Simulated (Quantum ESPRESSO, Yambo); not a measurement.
# BaTiO3 (P4mm): the gap under hydrostatic strain, part 2 of 2

Does PBE give the same change of gap under hydrostatic strain as G0W0? The case is BaTiO3 (P4mm).

Quantum ESPRESSO 7.5 and Yambo 5.3.0; PBE and many-body steps on it, plane waves. Known limits of the many-body steps: not at the basis limit; no spin-orbit coupling; coarse k mesh.

So far. Step 5 (G0W0, strain -1 %): The gap on the mesh goes from 1.91 eV to 3.42 eV, a correction of +1.50 eV.

The database entry behind the starting cell differs from later determinations by our own check (c/a about 0.6 % short), so it need not match the best structure at ambient conditions.

## Step 6: G0W0, strain +1 %

Level of this step: G0W0 on PBE, plane waves, norm-conserving pseudopotentials (Yambo).

The cell differs from the one that the last finished run ended in (a 3.960 → 4.040 Å, b 3.960 → 4.040 Å, c 3.978 → 4.058 Å).

gw3.in reads:

```
HF_and_locXC
gw0
dyson
ppa
em1d
rim_cut
RandQpts= 1000000
RandGvec= 1 RL
EXXRLvcs= 76 Ry
VXCRLvcs= 304 Ry
Chimod= "HARTREE"
% BndsRnXp
 1 | 165 |
%
NGsBlkXp= 357 RL
% LongDrXp
 1 | 1 | 1 |
%
% GbndRnge
 1 | 165 |
%
DysSolver= "n"
ExtendOut
PPAPntXp= 27.21138 eV
% QPkrange
 18 | 18 | 19 | 22 |
 1 | 1 | 19 | 22 |
%
```

On the command line:

```console
> OMP_NUM_THREADS=1 mpirun -n 8 yambo -F gw3.in -J gw3 -C gw3 > gw3.log
```

Output:

```text
 Yambo, version 5.3.0

 [02] CORE Variables Setup
 =========================

  [... cell, symmetries and grids as in the set-up ...]

  [02.05] Energies & Occupations
  ==============================

  [X] === General ===
  [X] Electronic Temperature                        :  0.000000  0.000000 [eV K]
  [X] Bosonic    Temperature                        :  0.000000  0.000000 [eV K]
  [X] Finite Temperature mode                       : no
  [X] El. density                                   :  0.60396E+24 [cm-3]
[...]
QP @ state[ 1 ] b range                          :  19  22
   QP @ state[ 2 ] K range                          :  18  18
   QP @ state[ 2 ] b range                          :  19  22
   GF energies kind                                 : Perdew, Burke & Ernzerhof(X)+Perdew, Burke & Ernzerhof(C)
   GF WF`s kind                                     : Perdew, Burke & Ernzerhof(X)+Perdew, Burke & Ernzerhof(C)
   Xs energies kind                                 : Perdew, Burke & Ernzerhof(X)+Perdew, Burke & Ernzerhof(C)
   Xs WF`s kind                                     : Perdew, Burke & Ernzerhof(X)+Perdew, Burke & Ernzerhof(C)

 [11] Game Over & Game summary
```

This step gave:

| Quantity | Value |
| --- | --- |
| G0W0 gap on the points computed | 3.226 eV |
| starting gap on the mesh | 1.786 eV |
| k of the valence top | -0.5, -0.5, -0.5 |
| k of the conduction bottom | 0, 0, 0 |
| least direct G0W0 gap on the computed points | 3.618 eV |

The gap on the mesh goes from 1.79 eV to 3.23 eV, a correction of +1.44 eV.

Again on this cell's own states.

## Step 7: G0W0, strain -2 %

The cell differs from the one that the last finished run ended in (a 4.040 → 3.920 Å, b 4.040 → 3.920 Å, c 4.058 → 3.938 Å).

gw4.in is the same as gw3.in of step 6.

On the command line:

```console
> OMP_NUM_THREADS=1 mpirun -n 8 yambo -F gw4.in -J gw4 -C gw4 > gw4.log
```

Output:

```text
 Yambo, version 5.3.0

 [02] CORE Variables Setup
 =========================

  [... cell, symmetries and grids as in the set-up ...]

  [02.05] Energies & Occupations
  ==============================

  [X] === General ===
  [X] Electronic Temperature                        :  0.000000  0.000000 [eV K]
  [X] Bosonic    Temperature                        :  0.000000  0.000000 [eV K]
  [X] Finite Temperature mode                       : no
  [X] El. density                                   :  0.66114E+24 [cm-3]
[...]
QP @ state[ 1 ] b range                          :  19  22
   QP @ state[ 2 ] K range                          :  18  18
   QP @ state[ 2 ] b range                          :  19  22
   GF energies kind                                 : Perdew, Burke & Ernzerhof(X)+Perdew, Burke & Ernzerhof(C)
   GF WF`s kind                                     : Perdew, Burke & Ernzerhof(X)+Perdew, Burke & Ernzerhof(C)
   Xs energies kind                                 : Perdew, Burke & Ernzerhof(X)+Perdew, Burke & Ernzerhof(C)
   Xs WF`s kind                                     : Perdew, Burke & Ernzerhof(X)+Perdew, Burke & Ernzerhof(C)

 [11] Game Over & Game summary
```

Numbers from this step:

| Item | Value |
| --- | --- |
| G0W0 gap on the points computed | 3.507 eV |
| starting gap on the mesh | 1.979 eV |
| k of the valence top | -0.5, -0.5, -0.5 |
| k of the conduction bottom | 0, 0, 0 |
| least direct G0W0 gap on the computed points | 3.828 eV |

The gap on the mesh goes from 1.98 eV to 3.51 eV, a correction of +1.53 eV.

Again on this cell's own states.

## Step 8: G0W0, strain +2 %

The cell differs from the one that the last finished run ended in (a 3.920 → 4.080 Å, b 3.920 → 4.080 Å, c 3.938 → 4.098 Å).

gw5.in is the same as gw4.in of step 7.

On the command line:

```console
> OMP_NUM_THREADS=1 mpirun -n 8 yambo -F gw5.in -J gw5 -C gw5 > gw5.log
```

Output:

```text
 Yambo, version 5.3.0

 [02] CORE Variables Setup
 =========================

  [... cell, symmetries and grids as in the set-up ...]

  [02.05] Energies & Occupations
  ==============================

  [X] === General ===
  [X] Electronic Temperature                        :  0.000000  0.000000 [eV K]
  [X] Bosonic    Temperature                        :  0.000000  0.000000 [eV K]
  [X] Finite Temperature mode                       : no
  [X] El. density                                   :  0.58637E+24 [cm-3]
[...]
QP @ state[ 1 ] b range                          :  19  22
   QP @ state[ 2 ] K range                          :  18  18
   QP @ state[ 2 ] b range                          :  19  22
   GF energies kind                                 : Perdew, Burke & Ernzerhof(X)+Perdew, Burke & Ernzerhof(C)
   GF WF`s kind                                     : Perdew, Burke & Ernzerhof(X)+Perdew, Burke & Ernzerhof(C)
   Xs energies kind                                 : Perdew, Burke & Ernzerhof(X)+Perdew, Burke & Ernzerhof(C)
   Xs WF`s kind                                     : Perdew, Burke & Ernzerhof(X)+Perdew, Burke & Ernzerhof(C)

 [11] Game Over & Game summary
```

This step gave:

```yaml
g0w0_gap_on_the_points_computed: 3.129 eV
starting_gap_on_the_mesh: 1.722 eV
k_of_the_valence_top: -0.5, -0.5, -0.5
k_of_the_conduction_bottom: 0, 0, 0
least_direct_g0w0_gap_on_the_computed_points: 3.537 eV
```

The gap on the mesh goes from 1.72 eV to 3.13 eV, a correction of +1.41 eV.

Again on this cell's own states.

## Step 9: The series

One mesh (4×4×4), Godby-Needs plasmon pole, 165 bands in every cell; hydrostatic strain per length. Fractional positions are the same in all cells, though this structure has free coordinates, so these are clamped-ion slopes.

```
strain (%)  PBE gap (eV)  G0W0 gap (eV)  least direct G0W0 gap (eV)                     G0W0 edges
        -2         1.979          3.507                       3.828  (-0.500, -0.500, -0.500) to Γ
        -1         1.915          3.416                       3.764  (-0.500, -0.500, -0.500) to Γ
        +0         1.850          3.322                       3.694  (-0.500, -0.500, -0.500) to Γ
        +1         1.786          3.226                       3.618  (-0.500, -0.500, -0.500) to Γ
        +2         1.722          3.129                       3.537  (-0.500, -0.500, -0.500) to Γ
```

## Step 10: Results

| Quantity | Value |
| --- | --- |
| slope under compression | −64 (PBE) and −92 (G0W0) meV per % |
| slope under tension | −64 (PBE) and −97 (G0W0) meV per % |
| ions | clamped: fractional positions held |
| GW settings, unstrained cell | 4×4×4 mesh, 165 bands |
| known limits | not at the basis limit; no spin-orbit coupling; coarse k mesh |

On the side of compression the slopes of gap against strain are −64 (PBE) and −92 (G0W0) meV per %. On the side of tension the slopes of gap against strain are −64 (PBE) and −97 (G0W0) meV per %. One line through all points gives volume deformation potentials of -2.14 eV (PBE) and -3.15 eV (G0W0). Gaps are read on the mesh, so a valley between its points is missed. Bands and cutoff are finite, so the gap is not at the basis limit. The miss can reach some tenths of an eV and take either sign; the mesh is an error of its own. In the G0W0 run levels were corrected at 2 k points alone, so a gap called «on the mesh» is the least over those, and an edge elsewhere would be missed. The 4×4×4 mesh is coarse for this cell, which bears on the long-range parts of exchange and screening. The many-body steps are scalar-relativistic: spin-orbit coupling is not in them.

[Paths, hosts, dates, memory and timing lines, banners, echoed tables and standing remarks are left out of the program output.]

[Logs are printed without paths, hosts, clocks, repeated set-up lines and the standing remarks that a program may print on its own settings, such as how far it seeks lower states.]

[Runs of the session that timed out or met a known fault of the program may be left out.]

[Hosts, paths, dates, database ids (printed as entryN), source tags and the programs' standing remarks are cut or masked in the printed files.]
